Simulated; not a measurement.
# What CsPbF3 (Pm-3m) distorts into, part 2 of 2

Wanted: the energy along a soft mode of CsPbF3 (Pm-3m) and the structure at the end.

DFT PBEsol, scalar-relativistic, plane waves, PAW; PAW set soft_1.

So far. Step 5 (Energy along the mode, all amplitudes (two of the runs …): The lowest of the steps tried is at 0.45 Å, 5.46 meV/atom below the parent; the bottom of the well need not coincide with a step. Step 7 (The new phase in its own primitive cell): The largest force component left is 0.032 meV/Å and the pressure is -0.002 GPa, within the tolerances set. The cell now holds 21.91 Å³/atom. The relaxed cell has a = 6.717, c = 4.855 Å (conventional setting).

## 8. Modes of the new phase, k-mesh 4×4×6

A relaxed structure may still be a saddle point, so its zone-centre modes are computed. The response to a homogeneous field gives the Born charges and the dielectric tensor.

Input file input.yaml:

```yaml
crystal:
  lattice:
    - [6.7174159541, 0.0, 0.0]
    - [0.0, 6.7174159541, 0.0]
    - [0.0, 0.0, 4.8550860292]
  atoms:
    - { symbol: Cs, position: [0.0, 0.5, 0.5] }
    - { symbol: Cs, position: [0.5, 0.0, 0.5] }
    - { symbol: Pb, position: [0.5, 0.5, 0.0] }
    - { symbol: Pb, position: [0.0, 0.0, 0.0] }
    - { symbol: F, position: [0.5, 0.5, 0.5] }
    - { symbol: F, position: [0.0, 0.0, 0.5] }
    - { symbol: F, position: [0.1978997408, 0.3021002592, 0.0] }
    - { symbol: F, position: [0.8021002592, 0.6978997408, 0.0] }
    - { symbol: F, position: [0.3021002592, 0.8021002592, 0.0] }
    - { symbol: F, position: [0.6978997408, 0.1978997408, 0.0] }
kpoints:
  mp_grid: { grid: [4, 4, 6] }
hamiltonian:
  xc: pbesol
  pseudopotentials: { kind: paw, paw: { folder: soft_1 }, xc_functional: pbe }
scf:
  occupations: { method: fixed }
output:
  eigenvalues: true
phonons:
  method: dfpt
  dielectric: true
  rigid_motions: translations
```

Launch:

```
$ dft run input.yaml --threads 4 --pin off --max-ram 10240MiB --backend cpu --events-out ev --progress --plain --runs-dir out
```

Wall time 3.8 min (4 threads of Arm Neoverse V2, shared host); peak memory 2.8 GiB; 15 min of CPU time.

This step gave:

- sum-rule residual before enforcement: 2.65e-4 eV/Å²
- miss of the charge sum rule: 0.009287 e
- estimated error of the dielectric tensor: 0.01009
- estimated error of the Born charges: 0.01933 e
- point group: 4/mmm
- highest optical mode at the zone centre (no LO-TO term): 385.3 cm⁻¹
- lowest optical zone-centre mode: -21.63 cm⁻¹
- mean high-frequency dielectric constant: 3.057
- largest Born charge (third of the trace): 3.262 e
- top of the zone-centre spectrum with the field: 385.3 cm⁻¹

Without the LO-TO term. Patterns of degenerate modes are one choice out of their space. Modes at Γ, with each element's share of the kinetic energy (negative means imaginary):

```csv
mode,frequency (cm⁻¹),symmetry,Cs %,Pb %,F %
1,-21.6,Eu,61,4,35
2,-21.6,Eu,61,4,35
3,0.0,acoustic,33,52,14
4,0.0,acoustic,33,52,14
5,0.0,acoustic,33,52,14
6,30.6,B1u,79,0,21
7,32.8,Eu,36,2,62
8,32.8,Eu,36,2,62
9,36.4,A1u,0,81,19
10,49.8,Eu,1,24,74
11,49.8,Eu,1,24,74
12,56.0,Eu,38,26,36
13,56.0,Eu,38,26,36
14,57.3,A2u,20,20,60
15,66.6,A2u,47,10,43
16,84.3,Eu,21,1,77
17,84.3,Eu,21,1,77
18,93.2,B1u,21,0,79
19,104.9,A1g,0,0,100
20,111.5,Eg,0,0,100
21,111.5,Eg,0,0,100
22,126.4,Eu,9,68,23
23,126.4,Eu,9,68,23
24,138.8,A1u,0,19,81
25,145.0,Eu,0,22,78
26,145.0,Eu,0,22,78
27,147.9,A2u,0,17,83
28,185.2,B2g,0,0,100
29,300.3,B1g,0,0,100
30,385.3,A2g,0,0,100
```

Displacements in mode 1 (-21.6 cm⁻¹), the largest set to 1:
```
Cs1  0.05 -0.47  0.00
Cs2 -0.53  0.71  0.00
Pb3  0.11  0.10  0.00
Pb4 -0.01 -0.15  0.00
F5   0.43 -0.93  0.00
F6   1.00  0.22  0.00
F7   0.51 -0.70  0.00
F8   0.51 -0.70  0.00
F9  -0.07  0.48  0.00
F10 -0.07  0.48  0.00
```

Displacements in mode 10 (49.8 cm⁻¹), the largest set to 1:
```
Cs1  0.00  0.03  0.00
Cs2 -0.05 -0.06  0.00
Pb3  0.13 -0.15  0.00
Pb4 -0.08  0.18  0.00
F5   0.75 -0.75  0.00
F6  -0.36  1.00  0.00
F7  -0.02  0.11  0.00
F8  -0.02  0.11  0.00
F9  -0.27 -0.29  0.00
F10 -0.27 -0.29  0.00
```

Optical modes at the zone centre, without and with the macroscopic field of the longitudinal modes; each column is sorted by frequency, so a row need not hold one and the same mode. Modes with and without the field, by row:

```csv
rank among optical modes,no field (cm⁻¹),"q along (1, 0, 0) (cm⁻¹)","q along (0, 0, 1) (cm⁻¹)"
1,-21.6,-21.6,-21.6
2,-21.6,-21.4,-21.6
3,30.6,30.6,30.6
4,32.8,32.8,32.8
5,32.8,34.2,32.8
6,36.4,36.4,36.4
7,49.8,49.8,49.8
8,49.8,49.8,49.8
9,56,56,56
10,56,57.3,56
11,57.3,62.5,61.9
12,66.6,66.6,68
13,84.3,84.3,84.3
14,84.3,84.6,84.3
15,93.2,93.2,93.2
16,104.9,104.9,104.9
17,111.5,111.5,111.5
18,111.5,111.5,111.5
19,126.4,126.4,126.4
20,126.4,127.3,126.4
21,138.8,138.8,138.8
22,145,145,145
23,145,147.9,145
24,147.9,185.2,185.2
25,185.2,300.3,300.3
26,300.3,329.1,337.9
27,385.3,385.3,385.3
```

Born charge (rows field, columns displacement) (e), principal values of the symmetric part by kind of site:

```csv
atom,atoms with these values,low,middle,high,mean
Cs1,2,1.17,1.40,1.44,1.34
Pb3,2,3.26,3.26,3.27,3.26
F5,2,-3.12,-0.76,-0.76,-1.54
F7,4,-2.98,-0.80,-0.80,-1.53
```

In full for Pb3:

```
 3.26 -0.17  0.00
 0.17  3.26  0.00
 0.00  0.00  3.27
```

High-frequency dielectric tensor:

```
3.03 0.00 0.00
0.00 3.03 0.00
0.00 0.00 3.12
```

Transverse modes; imaginary modes are left out. Lines of the infrared spectrum (strongest = 100):

```csv
position (cm⁻¹),relative intensity
31,0.0
33,0.9
36,0.0
50,0.0
56,5.6
57,2.5
67,0.4
84,0.4
93,0.0
105,0.0
112,0.0
126,4.6
139,0.0
145,100
148,58
185,0.0
300,0.0
385,0.0
```

Before it was imposed, the acoustic sum rule was missed by 2.6e-4 eV/Å² and the charge sum rule by 0.0093 e. Small misses are needed for a sound result but don't prove that mesh and cutoff are converged. The lowest optical mode is imaginary, 21.6i cm⁻¹, so the energy falls along it.

## 9. The phases reached

The phases reached along the modes that were followed are set side by side.

Energies are those of the first relaxation, on the mesh of the frozen mode; space group, volume and gap are those of the last relaxation. Phases, by row:

```csv
mode frozen in,space group,energy from parent (meV/atom),volume (Å³/atom),gap on mesh (eV),lowest zone-centre optical mode (cm⁻¹),largest shift (Å)
parent,Pm-3m,0,22.32,2.626,–,–
"q = (-0.5, -0.5, -0.5), 68i cm⁻¹",I4/mcm,-8.29,21.88,2.872,-22,0.508
"q = (-0.5, -0.5, -0.5), 68i cm⁻¹",R-3c,-7.89,21.93,2.75,-57.1,0.4
"q = (-0.5, -0.5, -0.5), 68i cm⁻¹",Imma,-8.53,21.91,2.83,-26.8,0.484
"q = (0, -0.5, -0.5), 66i cm⁻¹",P4/mbm,-7.27,21.91,2.857,-21.6,0.495
```

## 10. What came out

```yaml
unstable_mode_of_the_parent: q = (0, -0.5, -0.5), 66i cm⁻¹
depth_at_the_lowest_point_sampled: 5.46 meV/atom
largest_atomic_shift_at_that_point: 0.45 Å
space_group_reached_within_0p01_a: P4/mbm
energy_gained_over_the_parent_first_relaxation_on_the_mesh_of_the_frozen_mode: 7.27 meV/atom
volume_per_atom_phase_reached: 21.9 Å³
gap_on_the_k_mesh_phase_reached: 2.86 eV
lowest_optical_zone_centre_mode_phase_reached: -21.6 cm⁻¹
highest_optical_mode_at_the_zone_centre_no_lo_to_term_phase_reached: 385 cm⁻¹
```

Along this mode the structure falls into P4/mbm, 7.27 meV/atom below the parent. At the parent's cell the well is 5.461 meV/atom deep on the steps tried, with its lowest point at a shift of 0.45 Å. Relaxing atoms and cell changes the gain by +1.81 meV/atom against the lowest step (energies at zero smearing). The new phase still has an imaginary mode at the zone centre of its cell, so it is a saddle point on the way to a lower structure. Of the 4 patterns followed to their end from this parent, this one ends 1.26 meV/atom above the lowest, Imma. Another end point lies within 1 meV/atom; how such a difference moves with mesh and cutoff was not tested. Each path keeps the symmetry of its pattern, so a lower phase may lie along a pattern not tried. Spin-orbit coupling is left out, which can matter for the heavy elements here. The PAW files were made for PBE and serve the other functionals too.

[Logs are printed without paths, hosts, clocks, repeated set-up lines and the standing remarks that a program may print on its own settings, such as how far it seeks lower states.]

[Hosts, paths, dates, database ids (printed as entryN), source tags and the programs' standing remarks are cut or masked in the printed files.]
